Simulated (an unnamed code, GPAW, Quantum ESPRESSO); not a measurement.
# TiS2: valence-band photoemission, part 8 of 8

Aim: the valence spectrum of TiS2 from He I to hard X-rays, and which orbitals make each feature.

unnamed code, Quantum ESPRESSO 7.5 and GPAW 26.7.0; DFT, PBEsol, plane-wave PAW, default files, scalar-relativistic (the session's first sound run).

So far. Step 4 (The same cell in Quantum ESPRESSO): The run ends at a pressure of -2.97 GPa, with forces up to 0.094 eV/Å. Step 7 (Quantum ESPRESSO: bands): Of the bands kept, 5 cross the Fermi level on this path.

### Step 9. Other settings

This step: DFT, PBEsol, plane-wave PAW, default files, scalar-relativistic; changed: hamiltonian.hubbard = {"sites": [{"species": "Ti", "l": "d", "u_eff": 1.0}], "double_counting": "fll"}, scf.mixing.algorithm = "anderson", scf.mixing.beta = 0.2 (unnamed code).

Some settings are changed to see whether the read-outs move.

input.yaml reads:

```yaml
crystal:
  lattice:
    - [3.4257416928, 0.0, 0.0]
    - [-1.7128708464, 2.9667793328, 0.0]
    - [0.0, 0.0, 18.051764491]
  atoms:
    - { symbol: Ti, position: [0.3333333333, 0.6666666667, 0.16314089] }
    - { symbol: Ti, position: [0.3333333333, 0.6666666667, 0.83708163] }
    - { symbol: Ti, position: [0.3333333333, 0.6666666667, 0.49978761] }
    - { symbol: S, position: [0.0, 0.0, 0.42209439] }
    - { symbol: S, position: [0.0, 0.0, 0.08559468] }
    - { symbol: S, position: [0.0, 0.0, 0.75928381] }
    - { symbol: S, position: [0.6666666667, 0.3333333333, 0.24087946] }
    - { symbol: S, position: [0.6666666667, 0.3333333333, 0.91468248] }
    - { symbol: S, position: [0.6666666667, 0.3333333333, 0.57745504] }
kpoints:
  mp_grid: { grid: [12, 12, 2] }
scf:
  occupations: { method: fermi_dirac, width: 0.05 }
  n_extra_bands: 22
  mixing: { algorithm: anderson, beta: 0.2 }
hamiltonian:
  xc: pbesol
  pseudopotentials: { kind: paw }
  hubbard: { sites: [{ species: Ti, l: d, u_eff: 1.0 }], double_counting: fll }
output:
  forces: true
  stress: true
  dos:
    projected: true
    de: 0.05
    e_range: [-28, 12]
    nscf_kmesh: { grid: [18, 18, 4] }
```

Run with:

```bash
dft run input.yaml --threads 4 --pin off --max-ram 12288MiB --backend cpu --events-out ev --progress --plain --runs-dir out
```

Numbers of over 12 decimals in the logs are rounded to 6 here.

Log:

```text
[...]
Crystal: 9 atoms, lattice volume = 183.468 Å³
Basis set: ecut = 420 eV, 3577 PW (Γ), exchange–correlation on 48×48×250 points (8 copies of the dense FFT grid, shifted against one another)
Bands: 58, of which v1, the nominal top of the filled ones, is band 36 counted from 1 (35 counted from 0)
Symmetry: 6 space group operations
[...]
k-points: 38 of 288 (time reversal used)
[...]
SCF iter   1: F=—  HF=-12743.502298 eV  |F-HF|=—  |Δ(HF+E_count)|=         —  Δρ=5.94e-2  dr2=2.17e1  ethr=3.10e-3  ⟨swp⟩=6.3  Hψ=9552  notcnv=0  defer=95
[...]
SCF iter  23: F=-12740.305360 eV  HF=-12740.305360 eV  |F-HF|=2.48e-8  |Δ(HF+E_count)|=   7.86e-8  Δρ=3.79e-6  dr2=4.27e-8  ethr=1.39e-10  ⟨swp⟩=14.4  Hψ=11127  notcnv=0
SCF 1 converged in 23 iterations: F = -12740.305360 eV  dr2 = 4.27e-8
[...]
SCF converged after 23 iterations
Stability not checked: this state was not tested for a lower state beside it, because the mixer in use, unlike msr1, does not test its closes by its own steps (another_mixer; see scf.mixing.algorithm and scf.lower_state_search)
Free energy (F): -12740.305360 eV
[...]
Internal energy: -12740.299073 eV  (E = F + TS)
E sigma→0 (E₀):  -12740.302217 eV
Entropy (-TS):   -0.006287 eV (-0.699 meV/atom)
Fermi energy:    6.950128 eV
[...]
--- Forces (eV/Å), atoms counted from 1 ---
  atom   1  Ti     0.00000000    -0.00000000     0.02485050
  atom   2  Ti    -0.00000000     0.00000000    -0.02507369
  atom   3  Ti    -0.00000000     0.00000000    -0.00331976
  atom   4  S      0.00000000    -0.00000000     0.04640875
  atom   5  S      0.00000000    -0.00000000     0.02956043
  atom   6  S      0.00000000    -0.00000000     0.05841285
  atom   7  S     -0.00000000     0.00000000    -0.04606004
  atom   8  S     -0.00000000     0.00000000    -0.04174303
  atom   9  S     -0.00000000     0.00000000    -0.04303527
  max |Σ_I F_I| component: 7.40e-7 eV/Å
--- Stress (GPa, compression-positive) ---
       -2.639364      -0.000000       0.000000
       -0.000000      -2.639364      -0.000000
        0.000000      -0.000000      -1.076927
  P = ⅓ Tr σ = -2.1186 GPa (-21.186 kbar)
--- Band table (eV; the first three rows and the last of 38) ---
  k-point 0: bands = [... 32 lower, 6.8854, 6.8854, 6.9384, 6.9384, 7.4225, 7.4225, 7.4238, 7.4238, ... 18 higher]
  k-point 1: bands = [... 32 lower, 6.9150, 6.9150, 6.9213, 6.9213, 7.4211, 7.4211, 7.4266, 7.4266, ... 18 higher]
  k-point 2: bands = [... 32 lower, 6.4809, 6.5362, 6.5527, 6.6112, 7.5907, 7.5925, 7.5939, 7.7804, ... 18 higher]
  k-point 37: bands = [... 32 lower, 4.4760, 4.4761, 4.6616, 4.6616, 8.0839, 8.0865, 8.0962, 8.4846, ... 18 higher]
Occupation matrices written to <dir>
```

Wall time 31 s (4 threads of AMD EPYC 9R14 (Zen 4), shared host); peak memory 1.7 GiB; 2 min of CPU time.

This step gave:

```yaml
free_energy: -12740.3054 eV
energy_at_zero_smearing: -12740.3022 eV
smearing_term_ts: 0.006287 eV
fermi_energy: 6.950 eV
pressure: -2.119 GPa
gap_on_the_k_mesh: 0.05488 eV
zero_of_energy: valence-band maximum
share_of_occupied_states_in_no_projected_shell: 0.0096 of the occupied states in the window
```

The DOS has structure finer than the step of the table below, so its rows give means over 1 eV, whole bins alone (the curve runs from -15.1 to 7.07 eV). Peaks (eV: height): total -11.9: 27.2, -2.8: 33.6, 1.6: 23.4, 1.8: 21.2; S 3p -4.3: 10.8, -2.8: 21.0, -1.5: 8.42, 3.4: 5.08; Ti 3d -2.8: 11.7, 0.7: 9.24, 1.6: 20.0, 1.8: 17.6; S 3s -11.9: 24.3; Ti 4s -13.4: 0.786, -4.5: 0.572, 1.8: 0.381, 7.0: 0.954.

* holds the states left over by the projection beside any projected weight of its own. The DOS by E, zero at the valence-band maximum; means over each step; values in states/eV/cell:

| E (eV) | total | S 3p | Ti 3d | S 3s | Ti 4s | Ti 4p* |
| --- | --- | --- | --- | --- | --- | --- |
| -14 | 0.170 | 0.00207 | 1.4e-4 | 0.0952 | 0.0724 | 1.8e-4 |
| -13 | 2.37 | 0.0629 | 0.0208 | 1.59 | 0.678 | 0.0126 |
| -12 | 9.46 | 0.136 | 0.690 | 8.30 | 0.259 | 0.0610 |
| -11 | 0 | 0 | 0 | 0 | 0 | 0 |
| -10 | 0 | 0 | 0 | 0 | 0 | 0 |
| -9 | 0 | 0 | 0 | 0 | 0 | 0 |
| -8 | 0 | 0 | 0 | 0 | 0 | 0 |
| -7 | 0 | 0 | 0 | 0 | 0 | 0 |
| -6 | 0 | 0 | 0 | 0 | 0 | 0 |
| -5 | 3.29 | 2.28 | 0.568 | 0.0768 | 0.323 | 0.0379 |
| -4 | 8.49 | 6.36 | 1.42 | 0.266 | 0.290 | 0.157 |
| -3 | 11.6 | 7.65 | 3.48 | 0.169 | 0.103 | 0.172 |
| -2 | 7.62 | 6.09 | 1.15 | 0.183 | 0.0537 | 0.144 |
| -1 | 4.54 | 3.81 | 0.600 | 0.0486 | 0.00988 | 0.0736 |
| 0 | 1.94 | 0.647 | 1.20 | 0.0275 | 0.0164 | 0.0447 |
| 1 | 8.12 | 1.42 | 6.46 | 0.0466 | 0.0420 | 0.148 |
| 2 | 8.42 | 1.23 | 7.00 | 0.0187 | 0.101 | 0.0726 |
| 3 | 8.22 | 2.98 | 4.58 | 0.248 | 0.00958 | 0.397 |
| 4 | 3.78 | 1.32 | 2.08 | 0.197 | 0.0208 | 0.157 |
| 5 | 5.5e-4 | 0 | 0 | 0 | 1.2e-5 | 5.2e-4 |
| 6 | 1.21 | 0.0366 | 0.0197 | 0.0139 | 0.0561 | 1.09 |

### Step 10. The programs side by side

Each program ran the same cell and functional with its own potentials and basis. Levels are from each run's zero of energy.

| quantity | unnamed code | QE | GPAW |
| --- | --- | --- | --- |

### Step 11. Results

```yaml
least_gap_on_the_mesh_and_the_path: under 0.05 eV or none
strongest_listed_peak_within_13_ev_of_the_zero_at_1486p7_ev: 12.0 eV binding, mostly S 3s
strongest_listed_peak_within_13_ev_of_the_zero_at_21p2_ev: 2.7 eV binding, mostly S 3p
ti_3d_centre_of_the_filled_part: -3.69 eV (2.7 states an atom)
pbesol_43_s_on_4_threads: no clear gap, highest Al Kα peak within 13 eV at 12.0 eV (S 3s)
u_41_s_on_4_threads: gap 0.55 eV, highest Al Kα peak within 13 eV at 12.0 eV (S 3s)
qe: no clear gap, highest Al Kα peak within 13 eV at 11.9 eV (S 3s)
other_settings_31_s_on_4_threads: gap 0.05 eV, highest Al Kα peak within 13 eV at 12.0 eV (S 3s)
```

TiS2 is without a gap at the base level, and its valence spectrum changes with photon energy as the shells' cross sections do. At 21.2 eV the valence spectrum has its highest listed peaks within 10.4 eV at 1.5 eV (S 3p), 2.7 eV (S 3p) and 4.2 eV (S 3p). At 1486.7 eV the valence spectrum has its highest listed peaks within 13 eV at 1.5 eV (S 3p), 2.7 eV (S 3p), 4.1 eV (S 3p) and 12.0 eV (S 3s). The shell named is the one with most of the intensity, cross sections included, not always the one with most states there. In the main run, from 1486.7 eV towards hard X-rays the S 3s share grows by 22 points, as its cross section falls more slowly with photon energy than those of the shells it gains on. At 21.2 eV the area is led by S 3p (79 %), at 5950 eV by S 3s (87 %), a shell that the model's window at 21.2 eV leaves out. These are Kohn–Sham levels; self-energy shifts and satellites are missing. Each run has its own recipe for the spectra (widths, photon energies, in some runs the light), so peak heights and places can differ between runs for that reason too. The run has no spin polarisation and ends without a clear gap; a semilocal functional can close a small gap by letting bands overlap. The structure comes from a computed Materials Project entry, not from a measurement.

[Logs are printed without paths, hosts, clocks, repeated set-up lines and the standing remarks that a program may print on its own settings, such as how far it seeks lower states.]

[Hosts, paths, dates, database ids (printed as entryN), source tags and the programs' standing remarks are cut or masked in the printed files.]

[Maps of the electrostatic potential energy from the unnamed code leave out the sawtooth potential of an applied field or a dipole correction, so their vacuum need not be flat; work functions include it.]

[Peak lists hold at most the 14 tallest peaks of each spectrum; further lines can be left out.]
